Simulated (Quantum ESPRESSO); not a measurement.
# AlAs (F-43m): phonons by level of theory, part 6 of 6

How much do the vibrations of AlAs (F-43m) move from one level of theory to another?

Quantum ESPRESSO 7.5; DFT LDA, scalar-relativistic, plane waves, PseudoDojo norm-conserving pseudopotentials.

So far, mean static dielectric tensor (ions relaxed, fixed cell): step 6 (zone-centre analysis) 11.4; step 11 (PBE PseudoDojo norm-conserving, cell volume +5.6 %, cutoff 84 Ry) 11.5; step 17 (PBE D3(BJ) GBRV ultrasoft, cell volume +2.5 %, cutoff 40 Ry) 11.3; step 22 (Wu-Cohen GBRV ultrasoft, cell volume +3.1 %, cutoff 40 Ry) 11.7; step 27 (vdW-DF-cx GBRV ultrasoft, cell volume +3.6 %, cutoff 40 Ry) 11.5.

**28. A frozen mode, vdW-DF-cx, GBRV ultrasoft**

Level of this step: DFT vdW-DF-cx, scalar-relativistic, plane waves, GBRV ultrasoft pseudopotentials (Quantum ESPRESSO).

The atoms are moved along one mode, by 0.015 Å at most in any Cartesian component, and the restoring forces give its frequency without the response code: a check of the response kernel of this functional.

The input, frozen.in:

```
&CONTROL
  calculation = 'scf'
  prefix      = 'x'
  outdir      = './tmp'
  pseudo_dir  = './pseudo'
  tprnfor     = .true.
/
&SYSTEM
  ibrav       = 0
  nat         = 2
  ntyp        = 2
  ecutwfc     = 40.0
  ecutrho     = 240.0
  input_dft   = 'vdw-df-cx'
  occupations = 'fixed'
  nbnd        = 6
/
&ELECTRONS
  conv_thr         = 1.0d-11
  mixing_beta      = 0.7
  electron_maxstep = 100
/
ATOMIC_SPECIES
 Al     26.9815  Al.upf
 As     74.9216  As.upf
CELL_PARAMETERS angstrom
    -2.845185518    0.000000000    2.845185518
     0.000000000    2.845185518    2.845185518
    -2.845185518    2.845185518    0.000000000
ATOMIC_POSITIONS crystal
 Al    -0.002636032   0.002636032   0.002636032
 As     0.250949327   0.249050673   0.249050673
K_POINTS automatic
 12 12 12 0 0 0
```

On the command line:

```sh
$ OMP_NUM_THREADS=1 mpirun -n 4 pw.x -nk 4 -in frozen.in > frozen.out
```

What it wrote:

```text
[banners, grids, parts of the stress and lines that vanish by symmetry left out]
[banner, memory and clock lines left out]
Program PWSCF v.7.5

[...]
Exchange-correlation= VDW-DF-CX
                           (   1   4  27   0   1   0   0)
[...]
kinetic-energy cutoff     =      40.0000  Ry
     charge density cutoff     =     240.0000  Ry
     scf convergence threshold =      1.0E-11
[...]
Exchange-correlation= VDW-DF-CX
                           (   1   4  27   0   1   0   0)
[...]
4 Sym. Ops. (no inversion) found
[...]
number of k points=   280
[...]
c_bands:  1 eigenvalues not converged
[...]
End of self-consistent calculation
[...]
highest occupied, lowest unoccupied level (ev):     4.7150    6.0835
!    total energy              =     -46.77395010 Ry
[...]
convergence has been achieved in  10 iterations
[...]
atom    1 type  1   force =    -0.00000000   -0.00723714   -0.00000000
     atom    2 type  2   force =     0.00000000    0.00723714    0.00000000
     Total force =     0.010235     Total SCF correction =     0.000000

     XML data file, charge density, pseudopotentials, collected wavefunctions
```

Elapsed: 49 s, on 4 MPI ranks of Arm Neoverse N1, shared host.

This step gave:

```yaml
gap_on_the_k_mesh: 1.369 eV
frequency_from_the_forces: 353.6 cm⁻¹
```

The forces give 353.6 cm⁻¹ against 353.8 cm⁻¹ from linear response after the sum rule and 354.4 cm⁻¹ before it.

**29. Relaxing the cell and atoms, LDA, JTH PAW**

The potential files change with the level, under the same file names as before.

This step: DFT LDA, scalar-relativistic, plane waves, JTH PAW pseudopotentials (Quantum ESPRESSO 7.5).

The input, relax.in:

```
&CONTROL
  calculation   = 'vc-relax'
  prefix        = 'x'
  outdir        = './tmp'
  pseudo_dir    = './pseudo'
  tprnfor       = .true.
  tstress       = .true.
  forc_conv_thr = 2.0d-05
  etot_conv_thr = 1.0d-07
  nstep         = 40
/
&SYSTEM
  ibrav       = 0
  nat         = 2
  ntyp        = 2
  ecutwfc     = 48
  ecutrho     = 240.0
  occupations = 'fixed'
  nbnd        = 11
/
&ELECTRONS
  conv_thr         = 1.0d-11
  mixing_beta      = 0.7
  electron_maxstep = 100
/
&IONS
/
&CELL
  press_conv_thr = 0.2
/
ATOMIC_SPECIES
 Al     26.9815  Al.upf
 As     74.9216  As.upf
CELL_PARAMETERS angstrom
    -2.812054437    0.000000000    2.812054437
     0.000000000    2.812054437    2.812054437
    -2.812054437    2.812054437    0.000000000
ATOMIC_POSITIONS crystal
 Al     0.000000000   0.000000000   0.000000000
 As     0.250000000   0.250000000   0.250000000
K_POINTS automatic
 10 10 10 0 0 0
```

On the command line:

```sh
$ OMP_NUM_THREADS=1 mpirun -n 4 pw.x -nk 4 -in relax.in > relax.out
```

What it wrote:

```text
[banners, grids, parts of the stress and lines that vanish by symmetry left out]
[banner, memory and clock lines left out]
Program PWSCF v.7.5

[...]
kinetic-energy cutoff     =      48.0000  Ry
     charge density cutoff     =     240.0000  Ry
     scf convergence threshold =      1.0E-11
[...]
energy convergence thresh.=      1.0E-07
     force convergence thresh. =      2.0E-05
     press convergence thresh. =      2.0E-01
     Exchange-correlation= SLA PW NOGX NOGC
                           (   1   4   0   0   0   0   0)
[...]
24 Sym. Ops. (no inversion) found
[...]
number of k points=    47
[...]
End of self-consistent calculation
[...]
highest occupied, lowest unoccupied level (ev):     6.3488    7.6690
!    total energy              =    -388.46914661 Ry
[...]
convergence has been achieved in   9 iterations
[...]
kinetic-energy cutoff     =      48.0000  Ry
     charge density cutoff     =     240.0000  Ry
     scf convergence threshold =      1.0E-13
[...]
press convergence thresh. =      2.0E-01
     Exchange-correlation= SLA PW NOGX NOGC
                           (   1   4   0   0   0   0   0)
[...]
24 Sym. Ops. (no inversion) found
[...]
number of k points=    47
[...]
End of self-consistent calculation
[...]
highest occupied, lowest unoccupied level (ev):     6.3343    7.6567
!    total energy              =    -388.46914808 Ry
[...]
convergence has been achieved in  11 iterations
[...]
atom    1 type  1   force =    -0.00000000   -0.00000000   -0.00000000
     atom    2 type  2   force =    -0.00000000   -0.00000000    0.00000000
     Total force =     0.000000     Total SCF correction =     0.000000
[...]
total   stress  (Ry/bohr**3)                   (kbar)     P=       -0.00
[...]
XML data file, charge density, pseudopotentials, collected wavefunctions
```

The job ended after 52 s (4 MPI ranks; 3.5 min of CPU time).

Little changed from the start: no atom moved by 0.005 Å and no cell edge by 0.1 %.

Numbers from this step:

| Item | Value |
| --- | --- |
| volume per atom | 22.27 Å³ |
| pressure | 0 GPa |
| gap on the k-mesh | 1.322 eV |

**30. Self-consistent run for the response, LDA, JTH PAW**

The input, scf.in:

```
&CONTROL
  calculation = 'scf'
  prefix      = 'x'
  outdir      = './tmp'
  pseudo_dir  = './pseudo'
  tprnfor     = .true.
  tstress     = .true.
/
&SYSTEM
  ibrav       = 0
  nat         = 2
  ntyp        = 2
  ecutwfc     = 40.0
  ecutrho     = 200.0
  occupations = 'fixed'
  nbnd        = 11
/
&ELECTRONS
  conv_thr         = 1.0d-12
  mixing_beta      = 0.7
  electron_maxstep = 100
/
ATOMIC_SPECIES
 Al     26.9815  Al.upf
 As     74.9216  As.upf
CELL_PARAMETERS angstrom
    -2.813283971    0.000000000    2.813283971
     0.000000000    2.813283971    2.813283971
    -2.813283971    2.813283971    0.000000000
ATOMIC_POSITIONS crystal
 Al     0.000000000   0.000000000   0.000000000
 As     0.250000000   0.250000000   0.250000000
K_POINTS automatic
 12 12 12 0 0 0
```

On the command line:

```sh
$ OMP_NUM_THREADS=1 mpirun -n 4 pw.x -nk 4 -in scf.in > scf.out
```

What it wrote:

```text
[banners, grids, parts of the stress and lines that vanish by symmetry left out]
[banner, memory and clock lines left out]
Program PWSCF v.7.5

[...]
kinetic-energy cutoff     =      40.0000  Ry
     charge density cutoff     =     200.0000  Ry
     scf convergence threshold =      1.0E-12
[...]
Exchange-correlation= SLA PW NOGX NOGC
                           (   1   4   0   0   0   0   0)
[...]
24 Sym. Ops. (no inversion) found
[...]
number of k points=    72
[...]
End of self-consistent calculation
[...]
highest occupied, lowest unoccupied level (ev):     6.3344    7.6568
!    total energy              =    -388.46911201 Ry
[...]
convergence has been achieved in  10 iterations
[...]
atom    1 type  1   force =    -0.00000000    0.00000000   -0.00000000
     atom    2 type  2   force =     0.00000000    0.00000000    0.00000000
     Total force =     0.000000     Total SCF correction =     0.000000
[...]
total   stress  (Ry/bohr**3)                   (kbar)     P=       -0.02
[...]
XML data file, charge density, pseudopotentials, collected wavefunctions
```

Elapsed: 8.4 s, on 4 MPI ranks.

This step gave:

```yaml
pressure: -0.002 GPa
```

**31. Linear response at Γ, LDA, JTH PAW**

It starts from a fresh copy of the ground state of step 30.

The input, ph.in:

```
phonons
&INPUTPH
  prefix = 'x'
  outdir = './tmp'
  fildyn = 'g.dyn'
  tr2_ph = 1.0d-18
  epsil  = .true.
/
0.000000000000 0.000000000000 0.000000000000
```

On the command line:

```sh
$ OMP_NUM_THREADS=1 mpirun -n 4 ph.x -nk 4 -in ph.in > ph.out
```

What it wrote:

```text
[banners, grids, parts of the stress and lines that vanish by symmetry left out]
[banner, memory and clock lines left out]
Program PHONON v.7.5

[...]
Exchange-correlation= PW
                           (   1   4   0   0   0   0   0)
[...]
kinetic-energy cut-off    =      40.0000  Ry
     charge density cut-off    =     200.0000  Ry
     convergence threshold     =      1.0E-18
[...]
Exchange-correlation= PW
                           (   1   4   0   0   0   0   0)
[...]
q = (   0.0000000   0.0000000   0.0000000 )
     25 Sym.Ops. (with q -> -q+G )
     G cutoff =  286.3684  (  14331 G-vectors)     FFT grid: ( 36, 36, 36)
     G cutoff =  229.0947  (  10177 G-vectors)  smooth grid: ( 32, 32, 32)
     number of k points=    72
[...]
Mode symmetry, T_d (-43m)  point group:
[...]
Dielectric constant
[...]
End of electric fields calculation
          Dielectric constant in cartesian axis
[...]
Ey  (       -0.00000        2.13609        0.00000 )
      Ez  (        0.00000        0.00000        2.13609 )
           atom    2  As    Mean Z*:       -2.13905
      Ex  (       -2.13905       -0.00000       -0.00000 )
      Ey  (        0.00000       -2.13905       -0.00000 )
      Ez  (       -0.00000       -0.00000       -2.13905 )
          Effective charges Sum: Mean:       -0.00296
[...]
Effective charges (d Force / dE) in cartesian axis with asr applied:
           atom    1  Al    Mean Z*:        2.13757
[...]
atom    2  As    Mean Z*:       -2.13757
[...]
q = (    0.000000000   0.000000000   0.000000000 )
[...]
freq (    1) =       0.055638 [THz] =       1.855867 [cm-1]
     freq (    2) =       0.055638 [THz] =       1.855867 [cm-1]
     freq (    3) =       0.055638 [THz] =       1.855867 [cm-1]
     freq (    4) =      10.748767 [THz] =     358.540258 [cm-1]
     freq (    5) =      10.748767 [THz] =     358.540258 [cm-1]
     freq (    6) =      10.748767 [THz] =     358.540258 [cm-1]
[...]
Mode symmetry, T_d (-43m)  point group:
     freq (   1-   3) =          1.9  [cm-1]   --> T_2  G_15 P_4   I+R
     freq (   4-   6) =        358.5  [cm-1]   --> T_2  G_15 P_4   I+R
```

Elapsed: 2.8 min, on 4 MPI ranks.

Read from the output:

| Quantity | Value |
| --- | --- |
| miss of the charge sum rule | 0.002960 e |
| largest acoustic frequency at the zone centre before the sum rule | 1.86 cm⁻¹ |
| highest optical zone-centre mode (no LO-TO term) | 358.5 cm⁻¹ |
| lowest optical zone-centre mode | 358.5 cm⁻¹ |
| mean high-frequency dielectric constant | 9.501 |
| largest Born charge in size (third of the trace) | 2.139 e |

Born charge (rows field, columns displacement), before the sum rule (e), principal values of the symmetric part by kind of site:

```tsv
atom	atoms with these values	low	middle	high	mean
Al1	1	2.14	2.14	2.14	2.14
As2	1	-2.14	-2.14	-2.14	-2.14
```

In full for As2:

```
-2.14  0.00  0.00
 0.00 -2.14  0.00
 0.00  0.00 -2.14
```

The acoustic modes at Γ come out as far as 1.9 cm⁻¹ from zero, where they should vanish, a small numerical error; the Born charges miss their sum rule by 0.0030 e, which is good.

**32. Zone-centre analysis, LDA, JTH PAW**

The input, dynmat.in:

```
&INPUT
  fildyn = 'g.dyn'
  asr    = 'simple'
  fileig = 'dynmat.eig'
  lperm  = .true.
/
```

On the command line:

```sh
$ dynmat.x -in dynmat.in > dynmat.out
```

What it wrote:

```text
[banners, grids, parts of the stress and lines that vanish by symmetry left out]
[banner, memory and clock lines left out]
Program DYNMAT v.7.5

     Reading Dynamical Matrix from file g.dyn
     ...Force constants read
     ...epsilon and Z* read
     A direction for q was not specified:TO-LO splitting will be absent

     Polarizability (A^3 units)
     multiply by 0.260850 for Clausius-Mossotti correction
        30.124728   -0.000000    0.000000
        -0.000000   30.124728   -0.000000
[...]
IR activities are in (D/A)^2/amu units

# mode   [cm-1]    [THz]      IR
    1     -0.00   -0.0000    0.0000
    2     -0.00   -0.0000    0.0000
    3      0.00    0.0000    0.0000
    4    358.53   10.7485    5.3140
    5    358.53   10.7485    5.3140
    6    358.53   10.7485    5.3140

Electronic dielectric permittivity tensor (relative, adimensional)
[...]
... with zone-center polar mode contributions
[...]
0.000000   11.480784    0.000000
         0.000000    0.000000   11.480784
```

Wall time 0.48 s (1 thread).

Read from the output:

```
mean static dielectric constant : 11.48
```

Unit eigenvectors of the mass-weighted matrix after the sum rule; no LO-TO term. Modes at Γ, with each element's share of the kinetic energy:

```tsv
mode	frequency (cm⁻¹)	symmetry	Al %	As %
1	0.0	acoustic	26	74
2	0.0	acoustic	26	74
3	0.0	acoustic	26	74
4	358.5	T2	74	26
5	358.5	T2	74	26
6	358.5	T2	74	26
```

With LDA and JTH PAW the highest optical mode lies at 359 cm⁻¹, -0.1 % from the first level, in a cell 0.1 % larger.

**33. The ladder**

Simple sum rule. Levels:

```tsv
functional	potentials	ecutwfc (Ry)	k mesh	volume (Å³/atom)	pressure (GPa)	gap (eV)	optical mode 1 (cm⁻¹)	optical mode 2 (cm⁻¹)	optical mode 3 (cm⁻¹)	mean ε∞	CPU time (s)
LDA	PseudoDojo norm-conserving	80	12x12x12	22.24	-0.12	1.323	358.9	358.9	358.9	9.454	2956
PBE	PseudoDojo norm-conserving	84	12x12x12	23.49	0	1.499	346.7	346.7	346.7	9.528	3394
PBE+D3(BJ)	GBRV ultrasoft	40	12x12x12	22.79	0	1.439	359.8	359.8	359.8	9.416	347.1
Wu-Cohen GGA	GBRV ultrasoft	40	12x12x12	22.92	-0.01	1.33	353.8	353.8	353.8	9.713	336.3
vdW-DF-cx	GBRV ultrasoft	40	12x12x12	23.03	-0.01	1.426	353.8	353.8	353.8	9.54	804.2
LDA	JTH PAW	40	12x12x12	22.27	0	1.322	358.5	358.5	358.5	9.501	701.1
```

**34. Summary of results**

- space group after relaxation: F-43m
- volume per atom: 22.2 Å³
- gap on the k-mesh: 1.32 eV
- highest optical zone-centre mode (no LO-TO term): 358.9 cm⁻¹
- highest mode moved by the LO-TO term: 394.5 cm⁻¹
- mean high-frequency dielectric constant: 9.45
- largest Born charge in size (third of the trace): 2.14 e
- mean static dielectric constant: 11.4
- imaginary optical modes at the zone centre, first level (no q mesh in this session): none
- highest listed optical mode, LDA with PseudoDojo NC: 358.9 cm⁻¹
- highest listed optical mode, PBE with PseudoDojo NC: 346.7 cm⁻¹
- highest listed optical mode, PBE+D3(BJ) with GBRV ultrasoft: 359.8 cm⁻¹
- highest listed optical mode, Wu-Cohen GGA with GBRV ultrasoft: 353.8 cm⁻¹
- highest listed optical mode, vdW-DF-cx with GBRV ultrasoft: 353.8 cm⁻¹
- highest listed optical mode, LDA with JTH PAW: 358.5 cm⁻¹

In words: Counted from their means, the levels span 5.5 % in volume and 3.7 % in the highest listed mode. At the LDA level the optical modes of AlAs (F-43m) at the zone centre (no LO-TO term) lie at 359 cm⁻¹. Along the directions run, the highest mode that the macroscopic field moves lies at 395 cm⁻¹. Lattice motion raises the mean dielectric constant from 9.454 to 11.43. The Born charge of Al is 2.130 e against a formal charge of +3: moving the atom carries less polarisation than a rigid ion would, as is usual in tetrahedral, largely covalent crystals. The Lyddane-Sachs-Teller relation holds: (ωLO/ωTO)² is 1.21 and ε₀/ε∞ is 1.21. These are harmonic frequencies at zero temperature: anharmonic shifts and linewidths and thermal expansion are left out.

[Host names and launcher messages were left out of these logs when they were recorded.]

[Logs are printed without paths, hosts, clocks, repeated set-up lines and the standing remarks that a program may print on its own settings, such as how far it seeks lower states.]

[Hosts, paths, dates, database ids (printed as entryN), source tags and the programs' standing remarks are cut or masked in the printed files.]
